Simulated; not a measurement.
# O_i (void) in GaN (F-43m), charge −1

Aim: the structure, spin and electronic states of O_i (void) in GaN (F-43m) with charge −1. The model is a cell of 54 host atoms with 1 O put in.

Main program and level: unnamed code; plane-wave PAW DFT, r2SCAN; relaxation and single points of a defect supercell at fixed charge in a uniform background.

**1. The structure**

The cell holds 55 atoms: 27 Ga, 27 N and 1 O. Its edges and angles: a = 9.542 Å, b = 9.542 Å, c = 9.542 Å, α = 60.0°, β = 60.0°, γ = 60.0°. It derives from GaN (space group F-43m). Nearest the centre at fractional (0.250, 0.250, 0.917): O55 at 0.00 Å, Ga25 at 1.95 Å, Ga7 at 1.95 Å, Ga19 at 1.95 Å, Ga29 at 1.95 Å, N20 at 2.25 Å, N8 at 2.25 Å, N2 at 2.25 Å. The cell carries charge −1.

Structure file:

```xyz
55
Lattice="0.0000 6.7473 6.7473 6.7473 0.0000 6.7473 6.7473 6.7473 0.0000" Properties=species:S:1:pos:R:3 pbc="T T T"
Ga    0.0000    0.0000    0.0000
N     1.1245    1.1245    1.1245
Ga    2.2491    2.2491    0.0000
N     3.3736    3.3736    1.1245
Ga    4.4982    4.4982    0.0000
N     5.6227    5.6227    1.1245
Ga    2.2491    0.0000    2.2491
N     3.3736    1.1245    3.3736
Ga    4.4982    2.2491    2.2491
N     5.6227    3.3736    3.3736
Ga    6.7473    4.4982    2.2491
N     7.8718    5.6227    3.3736
Ga    4.4982    0.0000    4.4982
N     5.6227    1.1245    5.6227
Ga    6.7473    2.2491    4.4982
N     7.8718    3.3736    5.6227
Ga    8.9964    4.4982    4.4982
N    10.1209    5.6227    5.6227
Ga    0.0000    2.2491    2.2491
N     1.1245    3.3736    3.3736
Ga    2.2491    4.4982    2.2491
N     3.3736    5.6227    3.3736
Ga    4.4982    6.7473    2.2491
N     5.6227    7.8718    3.3736
Ga    2.2491    2.2491    4.4982
N     3.3736    3.3736    5.6227
Ga    4.4982    4.4982    4.4982
N     5.6227    5.6227    5.6227
Ga    6.7473    6.7473    4.4982
N     7.8718    7.8718    5.6227
Ga    4.4982    2.2491    6.7473
N     5.6227    3.3736    7.8718
Ga    6.7473    4.4982    6.7473
N     7.8718    5.6227    7.8718
Ga    8.9964    6.7473    6.7473
N    10.1209    7.8718    7.8718
Ga    0.0000    4.4982    4.4982
N     1.1245    5.6227    5.6227
Ga    2.2491    6.7473    4.4982
N     3.3736    7.8718    5.6227
Ga    4.4982    8.9964    4.4982
N     5.6227   10.1209    5.6227
Ga    2.2491    4.4982    6.7473
N     3.3736    5.6227    7.8718
Ga    4.4982    6.7473    6.7473
N     5.6227    7.8718    7.8718
Ga    6.7473    8.9964    6.7473
N     7.8718   10.1209    7.8718
Ga    4.4982    4.4982    8.9964
N     5.6227    5.6227   10.1209
Ga    6.7473    6.7473    8.9964
N     7.8718    7.8718   10.1209
Ga    8.9964    8.9964    8.9964
N    10.1209   10.1209   10.1209
O     7.8718    7.8718    3.3736
```

The host's dielectric constants go in as inputs: 6.00 for the electrons alone, 10.56 with the ions, computed on the host (DFPT, PBEsol, on the r2SCAN cell), and a cell off the functional's own equilibrium shifts the ionic part.

The cell's shortest repeat is 9.5 Å.

Spin is on, and the cell's moment is fixed at 1 μB.

**2. Relaxation, r2SCAN**

Random displacements of about 0.05 Å break the site symmetry at the start, so that the relaxation can reach a distorted minimum if there is one. Forces are taken on a 2×2×2 shifted mesh. The cell holds 1 electron more than the neutral one, with a uniform background that keeps it neutral on the whole. The electron count is odd, so at least one spin is unpaired; this run locks the moment at 1 μB.

Input file qm1_M1.relax/input.yaml:

```yaml
crystal:
  lattice:
    - [0.0, 6.74729083, 6.74729083]
    - [6.74729083, 0.0, 6.74729083]
    - [6.74729083, 6.74729083, 0.0]
  atoms:
    - { symbol: Ga, position: [0.0, 0.0, 0.0] }
    - { symbol: "N", position: [0.08333333, 0.08333333, 0.08333333] }
    - { symbol: Ga, position: [0.0, 0.0, 0.33333333] }
    - { symbol: "N", position: [0.08333333, 0.08333333, 0.41666667] }
    - { symbol: Ga, position: [0.0, 0.0, 0.66666667] }
    - { symbol: "N", position: [0.08333333, 0.08333333, 0.75] }
    - { symbol: Ga, position: [0.0, 0.33333333, 0.0] }
    - { symbol: "N", position: [0.08333333, 0.41666667, 0.08333333] }
    - { symbol: Ga, position: [0.0, 0.33333333, 0.33333333] }
    - { symbol: "N", position: [0.08333333, 0.41666667, 0.41666667] }
    - { symbol: Ga, position: [0.0, 0.33333333, 0.66666667] }
    - { symbol: "N", position: [0.08333333, 0.41666667, 0.75] }
    - { symbol: Ga, position: [0.0, 0.66666667, 0.0] }
    - { symbol: "N", position: [0.08333333, 0.75, 0.08333333] }
    - { symbol: Ga, position: [0.0, 0.66666667, 0.33333333] }
    - { symbol: "N", position: [0.08333333, 0.75, 0.41666667] }
    - { symbol: Ga, position: [0.0, 0.66666667, 0.66666667] }
    - { symbol: "N", position: [0.08333333, 0.75, 0.75] }
    - { symbol: Ga, position: [0.33333333, 0.0, 0.0] }
    - { symbol: "N", position: [0.41666667, 0.08333333, 0.08333333] }
    - { symbol: Ga, position: [0.33333333, 0.0, 0.33333333] }
    - { symbol: "N", position: [0.41666667, 0.08333333, 0.41666667] }
    - { symbol: Ga, position: [0.33333333, 0.0, 0.66666667] }
    - { symbol: "N", position: [0.41666667, 0.08333333, 0.75] }
    - { symbol: Ga, position: [0.33333333, 0.33333333, 0.0] }
    - { symbol: "N", position: [0.41666667, 0.41666667, 0.08333333] }
    - { symbol: Ga, position: [0.33333333, 0.33333333, 0.33333333] }
    - { symbol: "N", position: [0.41666667, 0.41666667, 0.41666667] }
    - { symbol: Ga, position: [0.33333333, 0.33333333, 0.66666667] }
    - { symbol: "N", position: [0.41666667, 0.41666667, 0.75] }
    - { symbol: Ga, position: [0.33333333, 0.66666667, 0.0] }
    - { symbol: "N", position: [0.41666667, 0.75, 0.08333333] }
    - { symbol: Ga, position: [0.33333333, 0.66666667, 0.33333333] }
    - { symbol: "N", position: [0.41666667, 0.75, 0.41666667] }
    - { symbol: Ga, position: [0.33333333, 0.66666667, 0.66666667] }
    - { symbol: "N", position: [0.41666667, 0.75, 0.75] }
    - { symbol: Ga, position: [0.66666667, 0.0, 0.0] }
    - { symbol: "N", position: [0.75, 0.08333333, 0.08333333] }
    - { symbol: Ga, position: [0.66666667, 0.0, 0.33333333] }
    - { symbol: "N", position: [0.75, 0.08333333, 0.41666667] }
    - { symbol: Ga, position: [0.66666667, 0.0, 0.66666667] }
    - { symbol: "N", position: [0.75, 0.08333333, 0.75] }
    - { symbol: Ga, position: [0.66666667, 0.33333333, 0.0] }
    - { symbol: "N", position: [0.75, 0.41666667, 0.08333333] }
    - { symbol: Ga, position: [0.66666667, 0.33333333, 0.33333333] }
    - { symbol: "N", position: [0.75, 0.41666667, 0.41666667] }
    - { symbol: Ga, position: [0.66666667, 0.33333333, 0.66666667] }
    - { symbol: "N", position: [0.75, 0.41666667, 0.75] }
    - { symbol: Ga, position: [0.66666667, 0.66666667, 0.0] }
    - { symbol: "N", position: [0.75, 0.75, 0.08333333] }
    - { symbol: Ga, position: [0.66666667, 0.66666667, 0.33333333] }
    - { symbol: "N", position: [0.75, 0.75, 0.41666667] }
    - { symbol: Ga, position: [0.66666667, 0.66666667, 0.66666667] }
    - { symbol: "N", position: [0.75, 0.75, 0.75] }
    - { symbol: O, position: [0.25, 0.25, 0.916667] }
  host:
    repeats: [3, 3, 3]
    atoms:
      - { symbol: Ga, position: [0.0, 0.0, 0.0] }
      - { symbol: "N", position: [0.25, 0.25, 0.25] }
total_charge: -1
basis:
  ecutwfc: 500
  xc_grid: 2
hamiltonian:
  xc: r2scan
  pseudopotentials: { kind: paw, paw: { folder: soft_1 } }
kpoints:
  mp_grid: { grid: [2, 2, 2], shift: [0.5, 0.5, 0.5] }
magnetization:
  spin_polarized: true
  initial_magnetization: 1
  spin_locking: { lock_magnetization: hard }
scf:
  occupations: { method: fixed }
  max_iter: 100
output:
  forces: true
  charged_corrections:
    epsilon: 6.0
    static_epsilon: 10.56
    defect_position: [0.25, 0.25, 0.916667]
relax:
  f_tol: 0.02
  max_steps: 80
  random_displacement: { amplitude: 0.05, seed: 8835 }
checkpoint:
  write: "../qm1_M1.relax.run"
  compress: false
  write_wavefunctions: true
  write_every: 100000
```

Run with:

```console
dft run input.yaml --threads 4 --pin off --max-ram 7536MiB --backend cpu --events-out ev --progress --plain --runs-dir out
```

Numbers of over 12 decimals in the logs are rounded to 6 here.

The log of the run:

```text
[... repeated set-up lines and file paths are left out, and long positions are rounded to six places ...]
Warning: This run holds its total moment fixed (magnetization.spin_locking.lock_magnetization: hard) and mixes its density by anderson or broyden (scf.mixing.algorithm, typed or taken by auto). [...]
Engine: dft, aarch64-unknown-linux-gnu
Pseudopotentials: kind: paw
Pseudopotential: Ga, paw, valence charge 13, recommended cutoff 500 eV (meta_gga), soft_1/Ga.paw
Pseudopotential: N, paw, valence charge 5, recommended cutoff 500 eV (meta_gga), soft_1/N.paw
Pseudopotential: O, paw, valence charge 6, recommended cutoff 500 eV (meta_gga), soft_1/O.paw
Functional definition: r2SCAN
  parameter k0 = 0.174
  parameter k1 = 0.065
  parameter a1 = 4.9479
  exchange = r2scan_x(k0 = k0, k1 = k1, a1 = a1)
  correlation = r2scan_c
Crystal: 55 atoms, lattice volume = 614.353 Å³
Basis set: ecut = 500 eV, 15593 PW (Γ), exchange–correlation on 144×144×144 points (8 copies of the dense FFT grid, shifted against one another)
Bands: 302, of which v1, the nominal top of the filled ones, is band 247 counted from 1 (246 counted from 0)
Symmetry: 1 space group operations
k-points: 4 of 8 (time reversal used)
Non-local potential: Ga, projectors of the file, l = 0: 2, l = 1: 2, l = 2: 3, l = 3: 1
Non-local potential: N, projectors of the file, l = 0: 2, l = 1: 2, l = 2: 1
Non-local potential: O, projectors of the file, l = 0: 2, l = 1: 2, l = 2: 1
PAW form: soft (Blöchl's): semilocal exchange-correlation on the pseudo side does not see the compensation charge
PAW frozen core: Ga, regenerated for the run's functional (the file was generated under x = pbe(κ = 0.804, μ = 0.219515), c = pbe(β = 0.066725))
PAW frozen core: N, regenerated for the run's functional (the file was generated under x = pbe(κ = 0.804, μ = 0.219515), c = pbe(β = 0.066725))
PAW frozen core: O, regenerated for the run's functional (the file was generated under x = pbe(κ = 0.804, μ = 0.219515), c = pbe(β = 0.066725))
PAW one-centre angular grid: Ga, 590 points (default); XC on 160 Gauss nodes
PAW one-centre angular grid: N, 302 points (default); XC on 160 Gauss nodes
PAW one-centre angular grid: O, 302 points (default); XC on 160 Gauss nodes
Initial density: superposition of atomic densities (chi_scale 0.1, normalization cell, long waves kept (reshape's long-wave potential 0.40 eV rms))
Starting moments: Σ|m| = 1 μB on 55 of 55 sites
Initial wavefunctions: pseudopotential atomic-orbital guess
Functional: x = r2scan, c = r2scan; τ floored in thin density (d = 2e-4 eV/Å³)
SCF iter   1: F=—  HF=-113323.030286 eV  |F-HF|=—  |Δ(HF+E_count)|=         —  Δρ=5.94e-2 (↑5.53e-2 ↓5.94e-2)  dr2=6.97e1  dr2_τ=2.03e0  dr2_m=3.86e-1  M=1.000 μB ∫|m|=1.056 μB  β_m=1.20  ethr=3.10e-3  ⟨swp⟩=4.0  Hψ=6440  notcnv=0  defer=424
preconditioner: auto → Resta (q_TF=auto, 2.630 Å⁻¹)  ε∞=4.6  [insulator: Δε(μ)=0.029 eV  Ē_g=17.640 eV  n_scr=168 (ndim 8)  ℏωp=33.3 eV  f_vac=0.000  ε∞_Penn≈4.6]
spin=Collinear: Resta preconditioning applied to the charge; magnetization (m = ρ↑ − ρ↓) channel mixes plain (no charge-response kernel on spin).
SCF iter   2: F=—  HF=-113312.510180 eV  |F-HF|=—  |Δ(HF+E_count)|=    1.05e1  Δρ=3.63e-2 (↑3.63e-2 ↓3.60e-2)  dr2=2.40e1  dr2_τ=1.10e-1  dr2_m=4.28e-2  M=1.000 μB ∫|m|=1.162 μB  β_m=1.20  ethr=3.10e-3  ⟨swp⟩=2.5  Hψ=4642  notcnv=0  defer=416  κ⁻¹=1.0e0(r=1)
SCF iter   3: F=—  HF=-113310.939305 eV  |F-HF|=—  |Δ(HF+E_count)|=    1.57e0  Δρ=1.80e-2 (↑1.79e-2 ↓1.80e-2)  dr2=4.38e0  dr2_τ=2.74e-2  dr2_m=2.49e-2  M=1.000 μB ∫|m|=1.212 μB  β_m=1.20  ethr=3.10e-3  ⟨swp⟩=2.0  Hψ=4647  notcnv=0  defer=413  κ⁻¹=9.1e-2(r=2)
SCF iter   4: F=—  HF=-113311.114652 eV  |F-HF|=—  |Δ(HF+E_count)|=   1.75e-1  Δρ=9.88e-3 (↑9.88e-3 ↓9.81e-3)  dr2=1.30e0  dr2_τ=1.24e-2  dr2_m=2.53e-3  M=1.000 μB ∫|m|=1.172 μB  β_m=1.20  ethr=8.88e-4  ⟨swp⟩=2.0  Hψ=4633  notcnv=0  defer=425  κ⁻¹=1.4e-2(r=3)
SCF iter   5: F=—  HF=-113311.076486 eV  |F-HF|=—  |Δ(HF+E_count)|=   3.82e-2  Δρ=2.71e-3 (↑2.61e-3 ↓2.71e-3)  dr2=1.14e-1  dr2_τ=1.38e-3  dr2_m=3.08e-3  M=1.000 μB ∫|m|=1.159 μB  β_m=1.20  ethr=2.63e-4  ⟨swp⟩=2.5  Hψ=4006  notcnv=0  defer=427  κ⁻¹=2.2e-3(r=4)
SCF iter   6: F=—  HF=-113311.101145 eV  |F-HF|=—  |Δ(HF+E_count)|=   2.47e-2  Δρ=1.77e-3 (↑1.69e-3 ↓1.77e-3)  dr2=3.61e-2  dr2_τ=2.88e-4  dr2_m=1.42e-4  M=1.000 μB ∫|m|=1.170 μB  β_m=1.20  ethr=2.30e-5  ⟨swp⟩=2.5  Hψ=4005  notcnv=0  defer=428  κ⁻¹=5.2e-4(r=5)
SCF iter   7: F=—  HF=-113311.121465 eV  |F-HF|=—  |Δ(HF+E_count)|=   2.03e-2  Δρ=1.05e-3 (↑1.05e-3 ↓1.04e-3)  dr2=1.17e-2  dr2_τ=9.61e-5  dr2_m=2.49e-4  M=1.000 μB ∫|m|=1.170 μB  β_m=1.20  ethr=7.33e-6  ⟨swp⟩=2.5  Hψ=4005  notcnv=0  defer=428  κ⁻¹=1.3e-4(r=6)
SCF iter   8: F=—  HF=-113311.127689 eV  |F-HF|=—  |Δ(HF+E_count)|=   6.22e-3  Δρ=5.78e-4 (↑5.35e-4 ↓5.78e-4)  dr2=3.99e-3  dr2_τ=2.39e-5  dr2_m=3.39e-5  M=1.000 μB ∫|m|=1.167 μB  β_m=1.20  ethr=2.37e-6  ⟨swp⟩=2.0  Hψ=4001  notcnv=0  defer=428  κ⁻¹=4.7e-5(r=7)
SCF iter   9: F=—  HF=-113311.128717 eV  |F-HF|=—  |Δ(HF+E_count)|=   1.03e-3  Δρ=1.95e-4 (↑1.55e-4 ↓1.95e-4)  dr2=4.00e-4  dr2_τ=5.02e-6  dr2_m=1.99e-5  M=1.000 μB ∫|m|=1.168 μB  β_m=1.20  ethr=8.10e-7  ⟨swp⟩=2.0  Hψ=4432  notcnv=0  defer=428  κ⁻¹=1.1e-5(r=8)
[...]
relax step   6: F+E_penalty+E_count = -113314.07249519 eV  Δ(F+E_penalty+E_count) = -1.154e-3 eV  max|allowed force component| = 2.792e-2 eV/Å  Δτ_max = 0.0048 Å  (7 SCF iters, dr2 threshold 5.24e-7 eV, accepted)
[...]
relax step   7: F+E_penalty+E_count = -113314.07259508 eV  Δ(F+E_penalty+E_count) = -9.988e-5 eV  max|allowed force component| = 4.642e-3 eV/Å  Δτ_max = 0.0014 Å  (7 SCF iters, accepted)
NSCF: frozen V_eff on 4 k-points
the band table was solved once a step of the walk had ended and its energy, with any forces and stress, was formed, with the checks that follow a solve (9423 applications of the Hamiltonian). They found nothing against the state; [...]
iter 1 solved again at ethr=2.18e-12 eV; its pass at ethr=3.10e-3 eV (dr2=1.07e-8 eV) is discarded
SCF iter   1: F=—  HF=-113314.072595 eV  |F-HF|=—  |Δ(HF+E_count)|=         —  Δρ=8.71e-7 (↑8.16e-7 ↓8.71e-7)  dr2=1.07e-8  dr2_τ=2.46e-10  dr2_m=1.02e-9  M=1.000 μB ∫|m|=1.186 μB  β_m=1.20  ethr=2.18e-12  ⟨swp⟩=2.0  Hψ=7942  notcnv=0
SCF iter   2: F=-113314.072595 eV  HF=-113314.072595 eV  |F-HF|=2.87e-9  |Δ(HF+E_count)|=   4.73e-9  Δρ=5.55e-7 (↑4.89e-7 ↓5.55e-7)  dr2=5.87e-9  dr2_τ=3.92e-11  dr2_m=6.61e-11  M=1.000 μB ∫|m|=1.186 μB  ethr=2.18e-12  ⟨swp⟩=2.0  Hψ=4420  notcnv=0
SCF 8 converged in 2 iterations: F = -113314.072595 eV  dr2 = 5.87e-9
NSCF: frozen V_eff on 4 k-points
the band table was solved once a step of the walk had ended and its energy, with any forces and stress, was formed, with the checks that follow a solve (7160 applications of the Hamiltonian). They found nothing against the state; [...]
SCF converged after 2 iterations
Stability not checked: this state was not tested for a lower state beside it, because the mixer in use, unlike msr1, does not test its closes by its own steps (another_mixer; see scf.mixing.algorithm and scf.lower_state_search)
Magnetization: 1.0000 μB (247.0000 up, 246.0000 down)
Absolute magnetization: 1.1879 μB (∫|ρ↑−ρ↓|, with the PAW one-centre terms)
Spin contamination: 0.0067 ħ² per cell (⟨S²⟩ above its minimum at these occupations)
Per-site moments (μB) at R_I (Å): [(0.000203136, 0.775660), (0.00370328, 0.775660), (0.00018334, 0.775759), [... 52 left out ...]
Free energy (F): -113314.072595 eV
Harris-Foulkes:  -113314.072595 eV  (|F-HF|=2.87e-9)
Internal energy: -113314.072595 eV  (E = F + TS)
E sigma→0 (E₀):  -113314.072595 eV
Fermi energy:    9.884620 (↑ 9.771158, ↓ 9.884620) eV
--- Per-component energies (eV) ---
  E_band       = -335.783477
  E_kinetic    = 6693.662420
  E_local      = -38407.227577  (includes V_loc(G=0)·N_el)
  E_nonlocal   = -1371.690848
  E_hartree    = 24351.467448
  E_xc         = -3212.969062
  E_vxc        = -3902.537569  (∫ρ·V_xc dr)
  E_paw        = -57991.172736  (= ΣΔE_a)
  E_vpaw       = -12264.493228  (= ΣTr[D̂ρ^β])
  E_aug_tail   = 0.000840  (compensation charges beyond the density's cutoff)
  E_vtau       = 213.567380  (kinetic-family band-sum trace: ∫τ·v_τ [+ j·A + Jᵃ·Aᵃ] dr)
  E_ewald      = -43357.680125
  E_core_change = -18.462955  (= ΣΔE_core)
  E_smearing   = -0.000000  (= −TS)
  E_closure    = 0.000000  (closes the sum)
  E_deformation_potential = -18.247551  (in the stress; not in F)
  Σ components = -113314.072595   (vs F -113314.072595, Δ=0.00e0)
--- Forces (eV/Å), atoms counted from 1 ---
  atom   1  Ga    -0.00091213    -0.00057055     0.00124094
  atom   2  N      0.00049063     0.00186238     0.00048526
  [... 4 atoms left out ...]
  atom   7  Ga    -0.00044298    -0.00234912     0.00028756
  atom   8  N     -0.00134949     0.00126373     0.00073572
  [... 3 atoms left out ...]
  atom  12  N      0.00269900     0.00004919    -0.00235337
  [... 6 atoms left out ...]
  atom  19  Ga     0.00305849    -0.00170248     0.00038434
  atom  20  N      0.00040100    -0.00016192     0.00151565
  [... 4 atoms left out ...]
  atom  25  Ga    -0.00065564    -0.00301227    -0.00109836
  [... 3 atoms left out ...]
  atom  29  Ga     0.00046006    -0.00107563     0.00301755
  atom  30  N      0.00105147     0.00167600    -0.00087991
  [... 24 atoms left out ...]
  atom  55  O     -0.00375598     0.00209141     0.00364531
  max |Σ_I F_I| component: 1.47e-3 eV/Å
--- Charged-cell corrections in eV (Makov–Payne, q = -1.000 e, ε = 10.560) ---
  F (periodic)     = -113314.072595  (uncorrected; the corrections below are reported, never added to it)
  E_corr1          = +0.231646  (monopole, q²α_M/2εL)
  F Makov-Payne    = -113313.840949  (F + E_corr1; no measured alignment; for a localised charge, not one spread in a band: unchecked)
  no potential alignment in this run, which stands beside a crystal: run the host's input off dft write-host-input, and read the two finished runs by dft place-levels (neither reads a slab, a wire or a sheet, whose cell leaves a vacuum)
--- Band table (eV; the first three rows and the last of 8) ---
  k-point 0 ↑: bands = ["-10.8169", "-7.1394", "-6.6938", "-6.5291", [... 294 left out ...] "19.2746", "20.0690", "20.1996", "20.2599"]
  k-point 1 ↑: bands = ["-10.8165", "-6.9851", "-6.8140", "-6.6801", [... 294 left out ...] "19.2130", "19.3883", "19.7689", "19.8184"]
  [... further k-points left out ...]
--- Relaxed structure (7 steps of the walk, 7 accepted, 0 SCFs on fresh bases) ---
  F+E_penalty+E_count = -113314.07259508 eV   max|allowed force component| = 4.642e-3 eV/Å
  atoms:
    - { symbol: Ga, position: [-0.004267, -0.002442, 0.002382] }
    - { symbol: N, position: [0.070208, 0.070116, 0.096267] }
    [... 4 atoms left out ...]
    - { symbol: Ga, position: [0.004821, 0.327276, 0.006826] }
    - { symbol: N, position: [0.069990, 0.429718, 0.096201] }
    [... 3 atoms left out ...]
    - { symbol: N, position: [0.078548, 0.421191, 0.745469] }
    [... 6 atoms left out ...]
    - { symbol: Ga, position: [0.327295, 0.004167, -0.005736] }
    - { symbol: N, position: [0.421245, 0.078084, 0.088220] }
    [... 4 atoms left out ...]
    - { symbol: Ga, position: [0.327204, 0.340397, -0.005802] }
    [... 3 atoms left out ...]
    - { symbol: Ga, position: [0.339787, 0.327270, 0.671829] }
    - { symbol: N, position: [0.429184, 0.429690, 0.736990] }
    [... 24 atoms left out ...]
    - { symbol: O, position: [0.250384, 0.249182, 0.917480] }
```

Run time: 27 min. Hardware: 4 threads of Arm Neoverse N1, shared host; peak memory 6.2 GiB; 1.7 h of CPU time.

The steps of the relaxation:

| step | energy less that of the first step (eV) | largest force component (eV/Å) |
| --- | --- | --- |
| 1 | 0.0000 | 4.2880 |
| 2 | -2.2882 | 1.9054 |
| 3 | -2.8608 | 0.8783 |
| 4 | -2.9344 | 0.1903 |
| 5 | -2.9423 | 0.0916 |
| 6 | -2.9434 | 0.0279 |
| 7 | -2.9435 | 0.0046 |

The atoms that moved most (Å, from the sites as typed, ahead of the random displacement, the mean shift of all atoms taken out):

| atom | dx | dy | dz | length |
| --- | --- | --- | --- | --- |
| N8 | 0.176 | -0.001 | 0.001 | 0.176 |
| N30 | 0.001 | -0.002 | 0.175 | 0.175 |
| N2 | -0.001 | 0.000 | -0.175 | 0.175 |
| N24 | -0.175 | 0.000 | -0.001 | 0.175 |
| Ga7 | 0.006 | 0.080 | -0.006 | 0.081 |
| Ga29 | -0.005 | 0.080 | 0.005 | 0.080 |
| Ga25 | 0.009 | -0.079 | 0.009 | 0.080 |
| Ga19 | -0.010 | -0.078 | -0.010 | 0.079 |

The largest force component ends at 0.0046 eV/Å, within the tolerance of 0.02 eV/Å. The energy fell by 2.94 eV, counted from the randomly displaced start.

Neighbours of O55 at the end:

| atom | distance (Å) |
| --- | --- |
| Ga25 | 1.909 |
| Ga19 | 1.911 |
| Ga7 | 1.914 |
| Ga29 | 1.915 |
| N20 | 2.305 |
| N12 | 2.320 |
| N2 | 2.424 |
| N8 | 2.424 |
| N24 | 2.424 |
| N30 | 2.424 |

[end of part 1 of 2]

[Logs are printed without paths, hosts, clocks, repeated set-up lines and the standing remarks that a program may print on its own settings, such as how far it seeks lower states.]

[Hosts, paths, dates, database ids (printed as entryN), source tags and the programs' standing remarks are cut or masked in the printed files.]

[A defect's name tells the site on which it was built; relaxed atoms can leave that site.]

[For some hosts the program warned that the k-mesh of the response run may be too coarse for force constants and the static dielectric constant; such warnings are not shown here.]
